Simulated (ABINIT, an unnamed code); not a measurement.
**Lattice dynamics of SnAs (Fm-3m) in two programs**

How does SnAs (Fm-3m) vibrate, and is this structure a minimum?

Method: DFT PBE, scalar-relativistic, plane waves, PseudoDojo norm-conserving pseudopotentials, in ABINIT 10.8.3.

The database entry behind the starting cell differs from later determinations by our own check (an axis about 0.7 % short against later determinations), so it need not match the best structure at ambient conditions.

### 1. The starting structure

The structure is cubic, space group Fm-3m (No. 225). Conventional cell: a = 5.681 Å, b = 5.681 Å, c = 5.681 Å, α = 90.00°, β = 90.00°, γ = 90.00°. Sn has 6 As at 2.84 Å nearest. As has 6 Sn at 2.84 Å nearest. Farther neighbours are not listed.

### 2. A first look

A first run with smearing and empty bands tells whether the crystal has a gap, which decides between fixed occupations and smearing later on.

probe.abi

```
# ground state
tolvrs 1.0d-08
prtden 1
prtwf 1

# basis, mesh and filling
ecut 38.0
ngkpt 6 6 6
nshiftk 1
shiftk 0.0 0.0 0.0
istwfk *1
occopt 7
tsmear 0.005
nband 22
nstep 100
diemac 9.0
prtebands 0
prtgsr 0

# cell and atoms
acell 3*1.0 Angstrom
rprim 
    0.0 2.8405 2.8405
    2.8405 0.0 2.8405
    2.8405 2.8405 0.0
ntypat 2
znucl 50 33
natom 2
typat 1 2
xred 
    0.0 0.0 0.0
    0.5 0.5 0.5
pp_dirpath "./pseudo"
pseudos "Sn.upf, As.upf"
```

On the command line:

```console
$ OMP_NUM_THREADS=1 mpirun -n 16 abinit probe.abi > probe.log
```

Numbers of over 12 decimals in the logs are rounded to 6 here.

probe.abo, the main output file:

```text
[banners, grids, parts of the stress and lines that vanish by symmetry left out]
- input  file    -> probe.abi
- output file    -> probe.abo
- root for input  files -> probei
[...]
Symmetries : space group Fm -3 m (#225); Bravais cF (face-center cubic)
[...]
mpw =        3486          nfft =       91125          nkpt =          16
[...]
== DATASET  1 ==================================================================
[...]
cutoff_energies: {ecut:  38.0, pawecutdg:  -1.0, }
[...]
ETOT  1  -184.25630809021    -1.843E+02 9.902E-01 2.193E+01
 ETOT  2  -184.87164919706    -6.153E-01 9.846E-03 2.262E+01
 ETOT  3  -184.87486811004    -3.219E-03 9.911E-03 3.398E+00
 ETOT  4  -184.87538245882    -5.143E-04 8.724E-03 6.948E-02
 ETOT  5  -184.87538822793    -5.769E-06 2.087E-03 1.080E-02
 ETOT  6  -184.87538972054    -1.493E-06 1.191E-03 3.176E-04
 ETOT  7  -184.87538975259    -3.205E-08 4.833E-04 4.321E-05
 ETOT  8  -184.87538975845    -5.860E-09 3.200E-04 1.199E-08
 ETOT  9  -184.87538975845    -5.940E-12 3.667E-04 1.129E-10
 At SCF step    9       vres2   =  1.13E-10 < tolvrs=  1.00E-08 =>converged.
[...]
sigma(1 1)= -1.31573849E-04  sigma(3 2)=  0.00000000E+00
  sigma(2 2)= -1.31573849E-04  sigma(3 1)=  0.00000000E+00
  sigma(3 3)= -1.31573849E-04  sigma(2 1)=  0.00000000E+00
[...]
convergence: {deltae: -5.940E-12, res2:  1.129E-10, residm:  3.667E-04, diffor: null, }
etotal    :  -1.84875390E+02
[...]
sigma(1 1)= -1.31573849E-04  sigma(3 2)=  0.00000000E+00
  sigma(2 2)= -1.31573849E-04  sigma(3 1)=  0.00000000E+00
  sigma(3 3)= -1.31573849E-04  sigma(2 1)=  0.00000000E+00
[...]
- sigma(1 1)= -3.87103629E+00  sigma(3 2)=  0.00000000E+00
- sigma(2 2)= -3.87103629E+00  sigma(3 1)=  0.00000000E+00
- sigma(3 3)= -3.87103629E+00  sigma(2 1)=  0.00000000E+00
[...]
fcart     -0.0000000000E+00 -0.0000000000E+00 -0.0000000000E+00
           strten     -1.3157384923E-04 -1.3157384923E-04 -1.3157384923E-04
================================================================================

[key lines of the parts left out:]
pressure_GPa:   3.8710E+00
```

Elapsed: 5.8 s, on 16 MPI ranks of Arm Neoverse V2, shared host; 89 s of CPU time.

This step gave:

* volume per atom: 22.92 Å³
* pressure: 3.871 GPa
* gap on the k-mesh: 0 eV

No gap opens on this mesh, so smearing is kept; the printed pressure holds the stress of the finite basis too.

### 3. Relaxation

The harmonic expansion needs vanishing forces, and a free crystal bears no stress, so cell and atoms are brought to rest. Stress is more sensitive to the basis than forces are: the last 3 Ha under the cutoff are smoothed with ecutsm, and the cutoff is raised above that of the later runs.

relax.abi

```
# relaxation
ionmov 2
optcell 2
dilatmx 1.08
ntime 40
tolmxf 1.0d-05
tolvrs 1.0d-14
prtwf 0
prtden 0
chksymtnons 0

# basis, mesh and filling
ecut 47.0
ecutsm 3.0
ngkpt 8 8 8
nshiftk 1
shiftk 0.0 0.0 0.0
istwfk *1
occopt 7
tsmear 0.01
nband 22
nstep 100
diemac 1000000.0
prtebands 0
prtgsr 0

# cell and atoms
acell 3*1.0 Angstrom
rprim 
    0.0 2.8405 2.8405
    2.8405 0.0 2.8405
    2.8405 2.8405 0.0
ntypat 2
znucl 50 33
natom 2
typat 1 2
xred 
    0.0 0.0 0.0
    0.5 0.5 0.5
pp_dirpath "./pseudo"
pseudos "Sn.upf, As.upf"
```

On the command line:

```console
$ OMP_NUM_THREADS=1 mpirun -n 16 abinit relax.abi > relax.log
```

relax.abo, the main output file:

```text
[banners, grids, parts of the stress and lines that vanish by symmetry left out]
- input  file    -> relax.abi
- output file    -> relax.abo
- root for input  files -> relaxi
[...]
Symmetries : space group Fm -3 m (#225); Bravais cF (face-center cubic)
[...]
mpw =        6022          nfft =      157464          nkpt =          29
[...]
== DATASET  1 ==================================================================
[...]
-    --> not optimal distribution: autoparal keyword recommended in input file <--
[...]
cutoff_energies: {ecut:  47.0, pawecutdg:  -1.0, }
[...]
ETOT  1  -184.19912084336    -1.842E+02 1.225E+00 4.639E+01
 ETOT  2  -184.87331072345    -6.742E-01 1.955E-02 3.315E+01
 ETOT  3  -184.87621394455    -2.903E-03 6.880E-03 3.894E+00
 ETOT  4  -184.87654648921    -3.325E-04 3.886E-03 6.549E-02
 ETOT  5  -184.87654890485    -2.416E-06 8.103E-04 6.443E-03
[...]
At SCF step   12       vres2   =  1.27E-15 < tolvrs=  1.00E-14 =>converged.
[...]
sigma(1 1)= -1.71566578E-04  sigma(3 2)=  0.00000000E+00
  sigma(2 2)= -1.71566578E-04  sigma(3 1)=  0.00000000E+00
  sigma(3 3)= -1.71566578E-04  sigma(2 1)=  0.00000000E+00
[...]
convergence: {deltae: -8.811E-12, res2:  1.273E-15, residm:  2.001E-04, diffor: null, }
etotal    :  -1.84876549E+02
[...]
ETOT  1  -184.87099849527    -1.849E+02 8.152E-05 1.022E+02
[...]
At SCF step   11       vres2   =  1.57E-15 < tolvrs=  1.00E-14 =>converged.
[...]
sigma(1 1)= -1.28416585E-04  sigma(3 2)=  0.00000000E+00
  sigma(2 2)= -1.28416585E-04  sigma(3 1)=  0.00000000E+00
  sigma(3 3)= -1.28416585E-04  sigma(2 1)=  0.00000000E+00
[...]
convergence: {deltae: -7.987E-12, res2:  1.570E-15, residm:  1.663E-05, diffor: null, }
etotal    :  -1.84877268E+02
[...]
ETOT  1  -184.81216500958    -1.848E+02 1.871E-04 1.054E+03
[...]
At SCF step   12       vres2   =  3.44E-15 < tolvrs=  1.00E-14 =>converged.
[...]
sigma(1 1)= -1.05633515E-05  sigma(3 2)=  0.00000000E+00
  sigma(2 2)= -1.05633515E-05  sigma(3 1)=  0.00000000E+00
  sigma(3 3)= -1.05633515E-05  sigma(2 1)=  0.00000000E+00
[...]
convergence: {deltae: -7.390E-13, res2:  3.444E-15, residm:  1.546E-07, diffor: null, }
etotal    :  -1.84878308E+02
[...]
ETOT  1  -184.87773535251    -1.849E+02 2.947E-06 9.076E+00
[...]
At SCF step   11       vres2   =  2.15E-16 < tolvrs=  1.00E-14 =>converged.
[...]
sigma(1 1)= -7.95596578E-07  sigma(3 2)=  0.00000000E+00
  sigma(2 2)= -7.95596578E-07  sigma(3 1)=  0.00000000E+00
  sigma(3 3)= -7.95596578E-07  sigma(2 1)=  0.00000000E+00
[...]
convergence: {deltae: -1.125E-11, res2:  2.152E-16, residm:  4.186E-08, diffor: null, }
etotal    :  -1.84878316E+02
[...]
ETOT  1  -184.87831225192    -1.849E+02 8.970E-08 6.053E-02
[...]
ETOT  9  -184.87831612957     4.349E-12 1.164E-09 5.369E-14
 ETOT 10  -184.87831612956     1.111E-11 4.934E-10 1.815E-16
 At SCF step   10       vres2   =  1.81E-16 < tolvrs=  1.00E-14 =>converged.
[...]
sigma(1 1)= -5.88338652E-09  sigma(3 2)=  0.00000000E+00
  sigma(2 2)= -5.88338652E-09  sigma(3 1)=  0.00000000E+00
  sigma(3 3)= -5.88338652E-09  sigma(2 1)=  0.00000000E+00
[...]
convergence: {deltae:  1.111E-11, res2:  1.815E-16, residm:  4.934E-10, diffor: null, }
etotal    :  -1.84878316E+02
[...]
At Broyd/MD step   5, gradients are converged :
[...]
sigma(1 1)= -5.88338652E-09  sigma(3 2)=  0.00000000E+00
  sigma(2 2)= -5.88338652E-09  sigma(3 1)=  0.00000000E+00
  sigma(3 3)= -5.88338652E-09  sigma(2 1)=  0.00000000E+00
[...]
- sigma(1 1)= -1.73095207E-04  sigma(3 2)=  0.00000000E+00
- sigma(2 2)= -1.73095207E-04  sigma(3 1)=  0.00000000E+00
- sigma(3 3)= -1.73095208E-04  sigma(2 1)=  0.00000000E+00
[...]
fcart     -0.0000000000E+00 -0.0000000000E+00 -0.0000000000E+00
           strten     -5.8833865176E-09 -5.8833865176E-09 -5.8833865245E-09
================================================================================

[key lines of the parts left out:]
pressure_GPa:   1.7310E-04
Total energy (etotal) [Ha]= -1.84878316129558E+02
```

It took 66 s on 16 MPI ranks; 18 min of CPU time.

Step by step:

| step | energy less that of the first step (eV) | largest force (eV/Å) | volume (Å³) |
| --- | --- | --- | --- |
| 1 | 0.0000 | 0.0000 | 45.84 |
| 2 | -0.0196 | 0.0000 | 46.55 |
| 3 | -0.0478 | 0.0000 | 48.85 |
| 4 | -0.0481 | 0.0000 | 49.07 |
| 5 | -0.0481 | 0.0000 | 49.09 |

```
conventional cell, symmetrised  before  after  change
                         a (Å)   5.681  5.812  +2.3 %
                         b (Å)   5.681  5.812  +2.3 %
                         c (Å)   5.681  5.812  +2.3 %
              volume (Å³/atom)   22.92  24.55  +7.1 %
```

The relaxed structure:

```xyz
2
Lattice="0.0000 2.9062 2.9062 2.9062 0.0000 2.9062 2.9062 2.9062 0.0000" Properties=species:S:1:pos:R:3 pbc="T T T"
Sn    0.0000    0.0000    0.0000
As    2.9062    2.9062    2.9062
```

This step gave:

* volume per atom: 24.55 Å³
* pressure: 1.73e-4 GPa

The volume changes by +7.1 % in this run and stands +7.1 % from the first cell.

### 4. Self-consistent run for the response

The response is built on these wavefunctions, so the potential is converged far more tightly than an energy would need. Smearing stays on, as the first look found no gap above 0.3 eV.

gs.abi

```
# ground state
tolvrs 1.0d-16
prtden 1
prtwf 1

# basis, mesh and filling
ecut 38.0
ngkpt 8 8 8
nshiftk 1
shiftk 0.0 0.0 0.0
istwfk *1
occopt 7
tsmear 0.01
nband 22
nstep 100
diemac 1000000.0
prtebands 0
prtgsr 0

# cell and atoms
acell 3*1.0 Angstrom
rprim 
    0.0 2.906180371 2.906180371
    2.906180371 0.0 2.906180371
    2.906180371 2.906180371 0.0
ntypat 2
znucl 50 33
natom 2
typat 1 2
xred 
    0.0 0.0 0.0
    0.5 0.5 0.5
pp_dirpath "./pseudo"
pseudos "Sn.upf, As.upf"
```

On the command line:

```console
$ OMP_NUM_THREADS=1 mpirun -n 16 abinit gs.abi > gs.log
```

gs.abo, the main output file:

```text
[banners, grids, parts of the stress and lines that vanish by symmetry left out]
- input  file    -> gs.abi
- output file    -> gs.abo
- root for input  files -> gsi
[...]
Symmetries : space group Fm -3 m (#225); Bravais cF (face-center cubic)
[...]
mpw =        3727          nfft =       91125          nkpt =          29
[...]
== DATASET  1 ==================================================================
[...]
-    --> not optimal distribution: autoparal keyword recommended in input file <--
[...]
cutoff_energies: {ecut:  38.0, pawecutdg:  -1.0, }
[...]
ETOT  1  -184.08599355569    -1.841E+02 1.046E+00 1.983E+01
 ETOT  2  -184.87407850420    -7.881E-01 2.895E-02 2.337E+01
 ETOT  3  -184.87732050326    -3.242E-03 1.803E-02 4.060E+00
 ETOT  4  -184.87793884719    -6.183E-04 4.260E-03 7.937E-02
 ETOT  5  -184.87794473436    -5.887E-06 2.332E-03 7.219E-03
[...]
ETOT 12  -184.87794577884     7.077E-12 2.013E-04 1.840E-15
 ETOT 13  -184.87794577884     2.103E-12 1.792E-04 6.981E-18
 At SCF step   13       vres2   =  6.98E-18 < tolvrs=  1.00E-16 =>converged.
[...]
sigma(1 1)=  2.61648410E-05  sigma(3 2)=  0.00000000E+00
  sigma(2 2)=  2.61648410E-05  sigma(3 1)=  0.00000000E+00
  sigma(3 3)=  2.61648410E-05  sigma(2 1)=  0.00000000E+00
[...]
convergence: {deltae:  2.103E-12, res2:  6.981E-18, residm:  1.792E-04, diffor: null, }
etotal    :  -1.84877946E+02
[...]
sigma(1 1)=  2.61648410E-05  sigma(3 2)=  0.00000000E+00
  sigma(2 2)=  2.61648410E-05  sigma(3 1)=  0.00000000E+00
  sigma(3 3)=  2.61648410E-05  sigma(2 1)=  0.00000000E+00
[...]
- sigma(1 1)=  7.69796199E-01  sigma(3 2)=  0.00000000E+00
- sigma(2 2)=  7.69796199E-01  sigma(3 1)=  0.00000000E+00
- sigma(3 3)=  7.69796199E-01  sigma(2 1)=  0.00000000E+00
[...]
fcart     -0.0000000000E+00 -0.0000000000E+00 -0.0000000000E+00
           strten      2.6164840992E-05  2.6164840992E-05  2.6164840992E-05
================================================================================

[key lines of the parts left out:]
pressure_GPa:  -7.6980E-01
```

The job ended after 11 s (16 MPI ranks; 3 min of CPU time).

Numbers from this step:

```
pressure : -0.7698 GPa
```

The cell stands at -0.77 GPa: the relaxation ran with a smoothed and higher cutoff, and the difference is a stress of the finite basis.

(Continued in part 2 of 4.)

[Host names and launcher messages were left out of these logs when they were recorded.]

[Logs are printed without paths, hosts, clocks, repeated set-up lines and the standing remarks that a program may print on its own settings, such as how far it seeks lower states.]

[Hosts, paths, dates, database ids (printed as entryN), source tags and the programs' standing remarks are cut or masked in the printed files.]
